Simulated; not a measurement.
## GaSb (F-43m) at temperature and pressure

Aim: how pressure changes the thermal expansion of GaSb.

Main program and level: unnamed code; DFT RPBE, scalar-relativistic, plane waves, PAW.

The database entry behind the starting cell differs from later determinations by our own check (about 0.4 % long), so it need not match the best structure at ambient conditions.

### 1. The starting structure

Symmetry: F-43m, No. 216, cubic system. The conventional cell has a = 6.118 Å, b = 6.118 Å, c = 6.118 Å, α = 90.00°, β = 90.00°, γ = 90.00°. Nearest to Ga lie 4 Sb at 2.65 Å. Sb has 4 Ga at 2.65 Å nearest. Farther neighbours are not listed.

### 2. Probe on a coarse mesh

Before spending time, one coarse run tells the gap and the pressure of the starting cell.

The input, input.yaml:

```yaml
crystal:
  lattice:
    - [0.0, 3.059, 3.059]
    - [3.059, 0.0, 3.059]
    - [3.059, 3.059, 0.0]
  atoms:
    - { symbol: Ga, position: [0.0, 0.0, 0.0] }
    - { symbol: Sb, position: [0.25, 0.25, 0.25] }
kpoints:
  mp_grid: { grid: [6, 6, 6] }
hamiltonian:
  xc: rpbe
scf:
  occupations: { method: gaussian, width: 0.1 }
  lower_state_search: "off"
output:
  forces: true
  stress: true
  eigenvalues: true
```

Command:

```console
$ dft run input.yaml --threads 8 --pin off --max-ram 16384MiB --backend cpu --events-out ev --progress --plain --runs-dir out
```

Numbers of over 12 decimals in the logs are rounded to 6 here.

Log:

```text
Engine: dft, aarch64-unknown-linux-gnu
Pseudopotentials: kind: paw
Pseudopotential: Ga, paw, valence charge 13, recommended cutoff 420 eV (normal), Ga.paw
Pseudopotential: Sb, paw, valence charge 15, recommended cutoff 420 eV (normal), Sb.paw
Functional definition: RPBE
  parameter kappa = 0.804
  parameter beta = 0.066725
  exchange = rpbe_x(kappa = kappa, mu = beta*pi^2/3)
  correlation = pbe_c(beta = beta)
Crystal: 2 atoms, lattice volume = 57.249 Å³
Basis set: ecut = 420 eV, 1139 PW (Γ), exchange–correlation on 60×60×60 points (8 copies of the dense FFT grid, shifted against one another)
Bands: 18, of which v1, the nominal top of the filled ones, is band 14 counted from 1 (13 counted from 0)
Symmetry: 24 space group operations
Space group: F-43m (ITA 216), of the structure as read, at distance tolerance 3.9e-5 Å
k-points: 16 of 216 (time reversal used)
Non-local potential: Ga, projectors of the file, l = 0: 2, l = 1: 2, l = 2: 3, l = 3: 1
Non-local potential: Sb, projectors of the file, l = 0: 2, l = 1: 2, l = 2: 2, l = 3: 2
PAW form: soft (Blöchl's): semilocal exchange-correlation on the pseudo side does not see the compensation charge
PAW frozen core: Ga, regenerated for the run's functional, and the local potential with it (the file was generated under x = pbe(κ = 0.804, μ = 0.219515), c = pbe(β = 0.066725))
PAW frozen core: Sb, regenerated for the run's functional, and the local potential with it (the file was generated under x = pbe(κ = 0.804, μ = 0.219515), c = pbe(β = 0.066725))
PAW one-centre angular grid: Ga, 590 points (default); XC on 64 Gauss nodes
PAW one-centre angular grid: Sb, 590 points (default); XC on 64 Gauss nodes
Initial density: superposition of atomic densities (neutral atoms: chi_scale 0, normalization atom), corrected by the library's trained network
Initial wavefunctions: pseudopotential atomic-orbital guess
Functional: x = rpbe, c = pbe(β = 0.066725)
SCF iter   1: F=—  HF=-10282.092117 eV  |F-HF|=—  |Δ(HF+E_count)|=         —  Δρ=3.31e-3  dr2=2.11e-3  ethr=1.77e-3  ⟨swp⟩=5.8  Hψ=1436  notcnv=0
preconditioner: auto → none  [insulator: Δε(μ)=0.127 eV  Ē_g=14.636 eV  σ=0.100 eV  W_gap=0.60  n_scr=14 (ndim 8)  ℏωp=20.8 eV  f_vac=0.091  D(μ)=0.11/eV (n_scr^D=0)  ε∞_Penn≈3.0]
SCF iter   2: F=—  HF=-10282.090811 eV  |F-HF|=—  |Δ(HF+E_count)|=   1.31e-3  Δρ=7.44e-4  dr2=3.19e-4  ethr=7.52e-6  ⟨swp⟩=2.1  Hψ=633  notcnv=0
SCF iter   3: F=—  HF=-10282.090670 eV  |F-HF|=—  |Δ(HF+E_count)|=   1.41e-4  Δρ=5.14e-4  dr2=6.70e-5  ethr=1.14e-6  ⟨swp⟩=2.0  Hψ=433  notcnv=0
SCF iter   4: F=—  HF=-10282.090719 eV  |F-HF|=—  |Δ(HF+E_count)|=   4.95e-5  Δρ=1.86e-4  dr2=1.27e-5  ethr=2.39e-7  ⟨swp⟩=2.0  Hψ=502  notcnv=0
SCF iter   5: F=—  HF=-10282.090720 eV  |F-HF|=—  |Δ(HF+E_count)|=   6.13e-7  Δρ=6.51e-5  dr2=1.47e-6  ethr=4.55e-8  ⟨swp⟩=2.6  Hψ=501  notcnv=0
SCF iter   6: F=-10282.090720 eV  HF=-10282.090720 eV  |F-HF|=2.63e-8  |Δ(HF+E_count)|=   4.66e-7  Δρ=7.57e-6  dr2=2.60e-8  ethr=3.57e-10  ⟨swp⟩=4.1  Hψ=1349  notcnv=0
SCF 1 converged in 6 iterations: F = -10282.090720 eV  dr2 = 2.60e-8
  greatest PAW one-centre occupation: 0.995 electrons in one spin orbital (limit 2), on the Sb atom at site 1 (counted from 0), in its partial waves of l = 2
SCF converged after 6 iterations
Free energy (F): -10282.090720 eV
Harris-Foulkes:  -10282.090720 eV  (|F-HF|=2.63e-8)
Internal energy: -10282.090163 eV  (E = F + TS)
E sigma→0 (E₀):  -10282.090442 eV
Entropy (-TS):   -0.000557 eV (-0.279 meV/atom)
Fermi energy:    7.918228 eV
--- Per-component energies (eV) ---
  E_band       = -257.454664
  E_kinetic    = 322.794236
  E_local      = -3913.822586  (includes V_loc(G=0)·N_el)
  E_nonlocal   = 786.732957
  E_hartree    = 1803.245617
  E_xc         = -207.534243
  E_vxc        = -153.557323  (∫ρ·V_xc dr)
  E_paw        = -6579.453024  (= ΣΔE_a)
  E_vpaw       = -906.100473  (= ΣTr[D̂ρ^β])
  E_aug_tail   = -0.000092  (compensation charges beyond the density's cutoff)
  E_ewald      = -2493.919138
  E_core_change = -0.133891  (= ΣΔE_core)
  E_smearing   = -0.000557  (= −TS)
  E_closure    = -0.000000  (closes the sum)
  Σ components = -10282.090720   (vs F -10282.090720, Δ=0.00e0)
--- Forces (eV/Å), atoms counted from 1 ---
  atom   1  Ga     0.00000000     0.00000000     0.00000000
  atom   2  Sb    -0.00000000     0.00000000    -0.00000000
  max |Σ_I F_I| component: 9.25e-17 eV/Å
--- Stress (GPa, compression-positive) ---
        3.922250      -0.000000      -0.000000
        0.000000       3.922250       0.000000
       -0.000000       0.000000       3.922250
  P = ⅓ Tr σ = 3.9222 GPa (39.222 kbar)
--- Band table (eV; the first three rows and the last of 16) ---
  k-point 0: bands = [... 10 lower, -3.6185, 7.8259, 7.8259, 7.8259, 7.9579, 10.6245, 10.6245, 10.6245]
  k-point 1: bands = [... 10 lower, -3.3368, 5.1597, 7.4251, 7.4251, 8.9049, 11.1669, 11.1669, 11.8514]
  k-point 2: bands = [... 10 lower, -2.5862, 2.6909, 6.8827, 6.8827, 8.5005, 11.6242, 11.6242, 14.3859]
  k-point 15: bands = [... 10 lower, -1.1384, 1.1532, 4.6696, 4.8442, 10.4515, 10.7446, 13.9724, 14.0202]
```

The job ended after 1 s (8 threads of Arm Neoverse V1, shared host; peak memory 0.37 GiB).

Numbers from this step:

```
pressure          : 3.922 GPa
volume per atom   : 28.62 Å³/atom
gap on the k-mesh : 0.1320 eV
```

The start is under 3.9 GPa at this level and looks like an insulator or semiconductor on this mesh.

### 3. Finding the static equilibrium

Phonons are second derivatives about a minimum, so cell and atoms are relaxed first, inside the symmetry of the start.

input.yaml, the sections that differ from step 2:

```yaml
kpoints:
  mp_grid: { grid: [10, 10, 10] }
scf:
  occupations: { method: gaussian, width: 0.01 }
  lower_state_search: "off"
output:
  forces: true
  stress: true
  eigenvalues: true
  write_density: true
  write_potential: true
  elf: true
  volumetric_format: npy
relax:
  adjacent_minimum: "off"
  f_tol: 0.005
  max_steps: 80
  cell: { stress_tol: 0.05 }
# crystal, hamiltonian: as in step 2
```

Log:

```text
[...]
Crystal: 2 atoms, lattice volume = 57.249 Å³
Basis set: ecut = 420 eV, 1139 PW (Γ), exchange–correlation on 60×60×60 points (8 copies of the dense FFT grid, shifted against one another)
Bands: 18, of which v1, the nominal top of the filled ones, is band 14 counted from 1 (13 counted from 0)
Symmetry: 24 space group operations
[...]
k-points: 47 of 1000 (time reversal used)
[...]
SCF iter   1: F=—  HF=-10282.120048 eV  |F-HF|=—  |Δ(HF+E_count)|=         —  Δρ=3.11e-3  dr2=2.12e-3  ethr=1.77e-3  ⟨swp⟩=6.2  Hψ=4423  notcnv=0
[...]
SCF iter   6: F=-10282.118522 eV  HF=-10282.118522 eV  |F-HF|=5.69e-8  |Δ(HF+E_count)|=   8.95e-7  Δρ=6.43e-6  dr2=2.02e-8  ethr=3.57e-10  ⟨swp⟩=7.0  Hψ=5726  notcnv=0
SCF 1 converged in 6 iterations: F = -10282.118522 eV  dr2 = 2.02e-8
[...]
relax step   1: F+E_penalty+E_count = -10282.11852187 eV  Δ(F+E_penalty+E_count) = +0.000e0 eV  max|allowed force component| = 1.665e-16 eV/Å  Δτ_max = 0.0000 Å  P = +3.890 GPa  Ω = 57.249 Å³  (6 SCF iters, dr2 threshold 1.00e-7 eV, accepted)
Crystal: 2 atoms, lattice volume = 63.187 Å³
Basis set: ecut = 420 eV, 1243 PW (Γ), exchange–correlation on 60×60×60 points (8 copies of the dense FFT grid, shifted against one another)
[...]
iter 1 solved again at ethr=2.08e-5 eV; its pass at ethr=3.10e-3 eV (dr2=5.82e-3 eV) is discarded
[...]
SCF iter   6: F=-10282.168945 eV  HF=-10282.168945 eV  |F-HF|=1.52e-7  |Δ(HF+E_count)|=   3.27e-6  Δρ=7.70e-6  dr2=6.69e-8  ethr=7.14e-10  ⟨swp⟩=12.5  Hψ=7927  notcnv=0
SCF 2 converged in 6 iterations: F = -10282.168945 eV  dr2 = 6.69e-8
  Residual-converged pass: ⟨swp⟩=1.0  Hψ=1035  notcnv=0  max |occ|·‖R‖ = 7.0e-9 eV (tolerance 1.0e-8 eV)  dr2=6.69e-8  dr2_onsite=4.58e-9  max |Δocc| = 5.6e-10
relax step   2: F+E_penalty+E_count = -10282.16894531 eV  Δ(F+E_penalty+E_count) = -5.042e-2 eV  max|allowed force component| = 5.146e-17 eV/Å  Δτ_max = 0.0000 Å  P = -0.694 GPa  Ω = 63.187 Å³  energy of the carried Pulay correction = -1.363e-3 eV  (6 SCF iters, dr2 threshold 2.00e-7 eV, accepted)
Crystal: 2 atoms, lattice volume = 62.210 Å³
[...]
SCF iter   4: F=-10282.171600 eV  HF=-10282.171600 eV  |F-HF|=2.22e-7  |Δ(HF+E_count)|=   1.47e-6  Δρ=1.87e-5  dr2=1.72e-7  ethr=7.14e-10  ⟨swp⟩=8.8  Hψ=7151  notcnv=0
SCF 3 converged in 4 iterations: F = -10282.171600 eV  dr2 = 1.72e-7
relax step   3: F+E_penalty+E_count = -10282.17160011 eV  Δ(F+E_penalty+E_count) = -2.655e-3 eV  max|allowed force component| = 5.146e-17 eV/Å  Δτ_max = 0.0000 Å  P = -0.097 GPa  Ω = 62.210 Å³  energy of the carried Pulay correction = -1.149e-3 eV  (4 SCF iters, dr2 threshold 2.00e-7 eV, accepted)
[...]
relax step   4: F+E_penalty+E_count = -10282.17167939 eV  Δ(F+E_penalty+E_count) = -7.929e-5 eV  max|allowed force component| = 4.626e-17 eV/Å  Δτ_max = 0.0000 Å  P = -0.005 GPa  Ω = 62.066 Å³  energy of the carried Pulay correction = -1.116e-3 eV  (4 SCF iters, dr2 threshold 2.37e-8 eV, accepted)
[...]
SCF iter   9: F=-10282.172621 eV  HF=-10282.172621 eV  |F-HF|=5.46e-12  |Δ(HF+E_count)|=  9.46e-11  Δρ=1.57e-8  dr2=2.06e-13  ethr=1.00e-12  ⟨swp⟩=6.7  Hψ=3668  notcnv=0
SCF 5 converged in 9 iterations: F = -10282.172621 eV  dr2 = 2.06e-13
relax step   5: F+E_penalty+E_count = -10282.17262129 eV  Δ(F+E_penalty+E_count) = -9.419e-4 eV  max|allowed force component| = 4.452e-17 eV/Å  Δτ_max = 0.0000 Å  P = -0.016 GPa  Ω = 62.066 Å³  stress off target by 1.60e-2 GPa  SCF on the basis re-selected at this cell (its energy is not comparable with the rows above)  (9 SCF iters)
basis re-selected at this cell: Δ(F+E_penalty+E_count) = -9.419e-4 eV, ΔP = -0.011 GPa vs the last step (what re-selecting the basis moved, of the pressure what is left beyond the Pulay correction that the steps carried, after the strain that the cell walked since its last selection, with what the two solves' SCF thresholds leave and, on support functions, any second-order correction that the steps lacked; it is no m [...]
SCF converged after 9 iterations
Free energy (F): -10282.172621 eV
[...]
Internal energy: -10282.172606 eV  (E = F + TS)
E sigma→0 (E₀):  -10282.172614 eV
Entropy (-TS):   -0.000015 eV (-0.008 meV/atom)
Fermi energy:    6.816280 eV
[...]
--- Stress (GPa, compression-positive) ---
       -0.016006      -0.000000       0.000000
       -0.000000      -0.016006       0.000000
        0.000000       0.000000      -0.016006
  P = ⅓ Tr σ = -0.0160 GPa (-0.160 kbar)
--- Band table (eV; the first three rows and the last of 47) ---
  k-point 0: bands = [... 10 lower, -4.0973, 6.3913, 6.8132, 6.8132, 6.8132, 9.6338, 9.6338, 9.6338]
  k-point 1: bands = [... 10 lower, -4.0046, 5.1406, 6.6656, 6.6656, 7.5445, 9.8432, 9.8432, 9.9558]
  k-point 2: bands = [... 10 lower, -3.7361, 3.6495, 6.3542, 6.3542, 7.6112, 10.2617, 10.2617, 11.0540]
  k-point 46: bands = [... 10 lower, -1.9363, 0.4939, 3.9063, 4.1004, 9.8133, 10.2710, 12.1029, 12.1614]
--- Relaxed structure (4 steps of the walk, 4 accepted, 1 SCFs on fresh bases) ---
  F+E_penalty+E_count = -10282.17262129 eV   max|allowed force component| = 4.452e-17 eV/Å   (the final SCF, on the basis selected at the relaxed cell)
  cell:  # Å, volume = 62.0655 Å³
    - [0, 3.142487, 3.142487]
    - [3.142487, 0, 3.142487]
    - [3.142487, 3.142487, 0]
  atoms:
    - { symbol: Ga, position: [0, 0, 0] }
    - { symbol: Sb, position: [0.25, 0.25, 0.25] }
```

Elapsed: 5.1 s, on 8 threads; peak memory 0.49 GiB; 36 s of CPU time.

Step by step:

| step | energy less that of the first step (eV) | largest force component (eV/Å) | pressure (GPa) | volume (Å³) |
| --- | --- | --- | --- | --- |
| 1 | 0.0000 | 0.0000 | 3.89 | 57.25 |
| 2 | -0.0504 | 0.0000 | -0.69 | 63.19 |
| 3 | -0.0531 | 0.0000 | -0.10 | 62.21 |
| 4 | -0.0532 | 0.0000 | -0.01 | 62.07 |
| 5* | -0.0541 | 0.0000 | -0.02 | 62.07 |

Relaxation steps marked * repeat the geometry before them on a plane-wave basis chosen anew for their cell, so energy and pressure can jump there.

The run keeps the 24 symmetry operations that it works with, so distortions that break them were not tested.

| conventional cell, symmetrised | before | after | change |
| --- | --- | --- | --- |
| a (Å) | 6.118 | 6.285 | +2.7 % |
| b (Å) | 6.118 | 6.285 | +2.7 % |
| c (Å) | 6.118 | 6.285 | +2.7 % |
| volume (Å³/atom) | 28.62 | 31.03 | +8.4 % |

Final coordinates:

```xyz
2
Lattice="0.0000 3.1425 3.1425 3.1425 0.0000 3.1425 3.1425 3.1425 0.0000" Properties=species:S:1:pos:R:3 pbc="T T T"
Ga    0.0000    0.0000    0.0000
Sb    1.5712    1.5712    1.5712
```

Numbers from this step:

| Property | Result |
| --- | --- |
| pressure | -0.01601 GPa |
| volume per atom | 31.03 Å³/atom |
| gap on the k-mesh | 0 eV |

ELF in the ac plane of a cell with a along [110], b along [-110] and c along [001] of the cube at fractional y = 0.000, with atoms of Ga and Sb within 0.2 Å of it. It is the smooth field of the valence electrons, not physical close to the nuclei.

Ten even steps from '0' (0.00) to '9' (0.66), each cell a mean:
```
0147987897410035997799530
2369865689632348975579843
4599531359954479742247974
4797300037964588510025885
2576300036752367510025763
1366521256621147542246741
0146655566410025665566520
0024677764200013677776310
0001355531000001245542100
0000112110000000012210000
0000000000000000000000000
1100000000011110000000011
3310000000233321000000123
4432000002344442100001344
3443100013433343210012343
1234322234321234422234431
2135665665312024665566420
```
Columns run along a (8.9 Å), rows up along c (6.3 Å), edges of the conventional cell, whose origin can differ from the input's. Atoms in or near the plane, at fractional coordinates: Ga at (0.50, 0.00), Ga at (0.00, 0.00), Sb at (0.75, 0.75), Sb at (0.25, 0.75).

Valence density in the ac plane of a cell with a along [110], b along [-110] and c along [001] of the cube at fractional y = 0.000, with atoms of Ga and Sb within 0.2 Å of it. It is the smooth field of the valence electrons, not physical close to the nuclei.

Ten steps, logarithmic in the rise over the least value, from '_' (0 e/Å³) to '@' (35 e/Å³), each cell a mean:
```
%%++::..............::++%%##--................--##
==::......::::::......::==--::......::::......::--
........::==++==::..............::--++++--::......
____....--##%%**--....________..::++%%##++::..____
______..--##%%##--..__________..::++%%%%++::..____
______..::==++==::..____________..--++++--..______
________..::::::..______________....::::....______
____________..______________________....__________
__________________________________________________
__________________________________________________
__________________________________________________
__________________________________________________
__________________________________________________
__________________________________________________
::..__________________..::....________________....
**--..______________..==**++::..____________..::++
@@**::..__________..::**@@%%==..____________..==%%
```
Columns run along a (8.9 Å), rows up along c (6.3 Å), edges of the conventional cell, whose origin can differ from the input's. Atoms in or near the plane, at fractional coordinates: Ga at (0.50, 0.00), Ga at (0.00, 0.00), Sb at (0.75, 0.75), Sb at (0.25, 0.75).

Electrostatic potential energy in the ac plane of a cell with a along [110], b along [-110] and c along [001] of the cube at fractional y = 0.000, with atoms of Ga and Sb within 0.2 Å of it. With pseudopotentials it is smooth inside the atoms' cores, unlike the true potential.

Values in eV, 9 rows by 16 columns, each cell a mean:
```
-15  -6   4   0  -2   3  -2 -14 -15  -6   4   0  -2   3  -2 -14
  2   5  -7 -19 -19 -12   4   3   2   5  -7 -19 -19 -12   4   3
  9   7  -9 -19 -19 -15   4   9   9   7  -9 -19 -19 -15   4   9
 10   9   3  -7  -8   0   8  10  10   9   3  -7  -8   0   8  10
 10  10  10   9   8   9  10  10  10  10  10   9   8   9  10  10
 10  10  10  10  10  10  10  10  10  10  10  10  10  10  10  10
  9  10  10  10  10  10  10   9   9  10  10  10  10  10  10   9
 -3   4   9  10  10  10   6  -1  -3   4   9  10  10  10   6  -1
-16  -9   6   9   9   8  -3 -16 -16  -9   6   9   9   8  -3 -16
```
Columns run along a (8.9 Å; values clipped at the 3rd and 97th percentile), rows up along c (6.3 Å), edges of the conventional cell, whose origin can differ from the input's. Atoms in or near the plane, at fractional coordinates: Ga at (0.50, 0.00), Ga at (0.00, 0.00), Sb at (0.75, 0.75), Sb at (0.25, 0.75).

The relaxation ends with a pressure of -0.02 GPa.

### 4. A second relaxation

The relaxation is run once more from where the first one ended, as the script does after a large change of volume or of the gap, with mesh and occupations reviewed.

input.yaml, the sections that differ from step 3:

```yaml
crystal:
  lattice:
    - [0.0, 3.1424865923, 3.1424865923]
    - [3.1424865923, 0.0, 3.1424865923]
    - [3.1424865923, 3.1424865923, 0.0]
  atoms:
    - { symbol: Ga, position: [0.0, 0.0, 0.0] }
    - { symbol: Sb, position: [0.25, 0.25, 0.25] }
kpoints:
  mp_grid: { grid: [12, 12, 12] }
scf:
  occupations: { method: gaussian, width: 0.1 }
  lower_state_search: "off"
output:
  forces: true
  stress: true
  eigenvalues: true
# hamiltonian, relax: as in step 3
```

Log:

```text
[...]
Crystal: 2 atoms, lattice volume = 62.066 Å³
Basis set: ecut = 420 eV, 1243 PW (Γ), exchange–correlation on 60×60×60 points (8 copies of the dense FFT grid, shifted against one another)
Bands: 18, of which v1, the nominal top of the filled ones, is band 14 counted from 1 (13 counted from 0)
Symmetry: 24 space group operations
[...]
k-points: 72 of 1728 (time reversal used)
[...]
k-point 71: bands = [... 10 lower, -1.9340, 0.5046, 3.8520, 4.0626, 10.2425, 11.0901, 11.2086, 11.6663]
--- Relaxed structure (1 steps of the walk, 1 accepted, 1 SCFs on fresh bases) ---
[...]
cell:  # Å, volume = 62.0655 Å³
    - [0.0, 3.1424865923, 3.1424865923]
    - [3.1424865923, 0.0, 3.1424865923]
    - [3.1424865923, 3.1424865923, 0.0]
  atoms:
    - { symbol: Ga, position: [0.0, 0.0, 0.0] }
    - { symbol: Sb, position: [0.25, 0.25, 0.25] }
[key lines of the parts left out:]
SCF converged after 5 iterations
Free energy (F): -10282.173992 eV
Fermi energy:    6.865260 eV
P = ⅓ Tr σ = -0.0186 GPa (-0.186 kbar)
```

Wall time 3.2 s (8 threads); peak memory 0.52 GiB.

Little changed from the start: no atom moved by 0.005 Å and no cell edge by 0.1 %.

Numbers from this step:

| Quantity | Value |
| --- | --- |
| pressure | -0.01861 GPa |

### 5. Tight relaxation

The relaxation is repeated with tighter thresholds on force and stress, since phonons are sensitive to what is left; a change of mesh or smearing in the input moves the cell too.

input.yaml, the sections that differ from step 4:

```yaml
scf:
  occupations: { method: methfessel_paxton, width: 0.2 }
  lower_state_search: "off"
relax:
  adjacent_minimum: "off"
  f_tol: 0.001
  max_steps: 60
  cell: { stress_tol: 0.01 }
# crystal, kpoints, hamiltonian, output: as in step 4
```

Log:

```text
[...]
Crystal: 2 atoms, lattice volume = 62.066 Å³
Basis set: ecut = 420 eV, 1243 PW (Γ), exchange–correlation on 60×60×60 points (8 copies of the dense FFT grid, shifted against one another)
Bands: 18, of which v1, the nominal top of the filled ones, is band 14 counted from 1 (13 counted from 0)
Symmetry: 24 space group operations
[...]
k-points: 72 of 1728 (time reversal used)
[...]
k-point 71: bands = [... 10 lower, -1.9272, 0.5103, 3.8575, 4.0681, 10.2535, 11.1001, 11.2173, 11.6747]
--- Relaxed structure (2 steps of the walk, 2 accepted, 1 SCFs on fresh bases) ---
[...]
cell:  # Å, volume = 62.0221 Å³
    - [0, 3.141754, 3.141754]
    - [3.141754, 0, 3.141754]
    - [3.141754, 3.141754, 0]
  atoms:
    - { symbol: Ga, position: [0, 0, 0] }
    - { symbol: Sb, position: [0.25, 0.25, 0.25] }
[key lines of the parts left out:]
SCF converged after 7 iterations
Free energy (F): -10282.173719 eV
Fermi energy:    6.866581 eV
P = ⅓ Tr σ = 0.0069 GPa (0.069 kbar)
```

The job ended after 5.1 s (8 threads; peak memory 0.52 GiB).

Little changed from the start: no atom moved by 0.005 Å and no cell edge by 0.1 %.

Numbers from this step:

| Item | Value |
| --- | --- |
| pressure | 0.006936 GPa |
| volume per atom | 31.01 Å³/atom |

The residual pressure is 0.0069 GPa, small enough for phonons.

[end of part 1 of 3]

[Logs are printed without paths, hosts, clocks, repeated set-up lines and the standing remarks that a program may print on its own settings, such as how far it seeks lower states.]

[Hosts, paths, dates, database ids (printed as entryN), source tags and the programs' standing remarks are cut or masked in the printed files.]

[A step with changed settings may run another functional than the one named; its input shows which.]

[Pressures of single members of a volume series are the stress at the run's cutoff; with an incomplete basis they can lie off −dE/dV of the same runs, and they are not shown converged.]
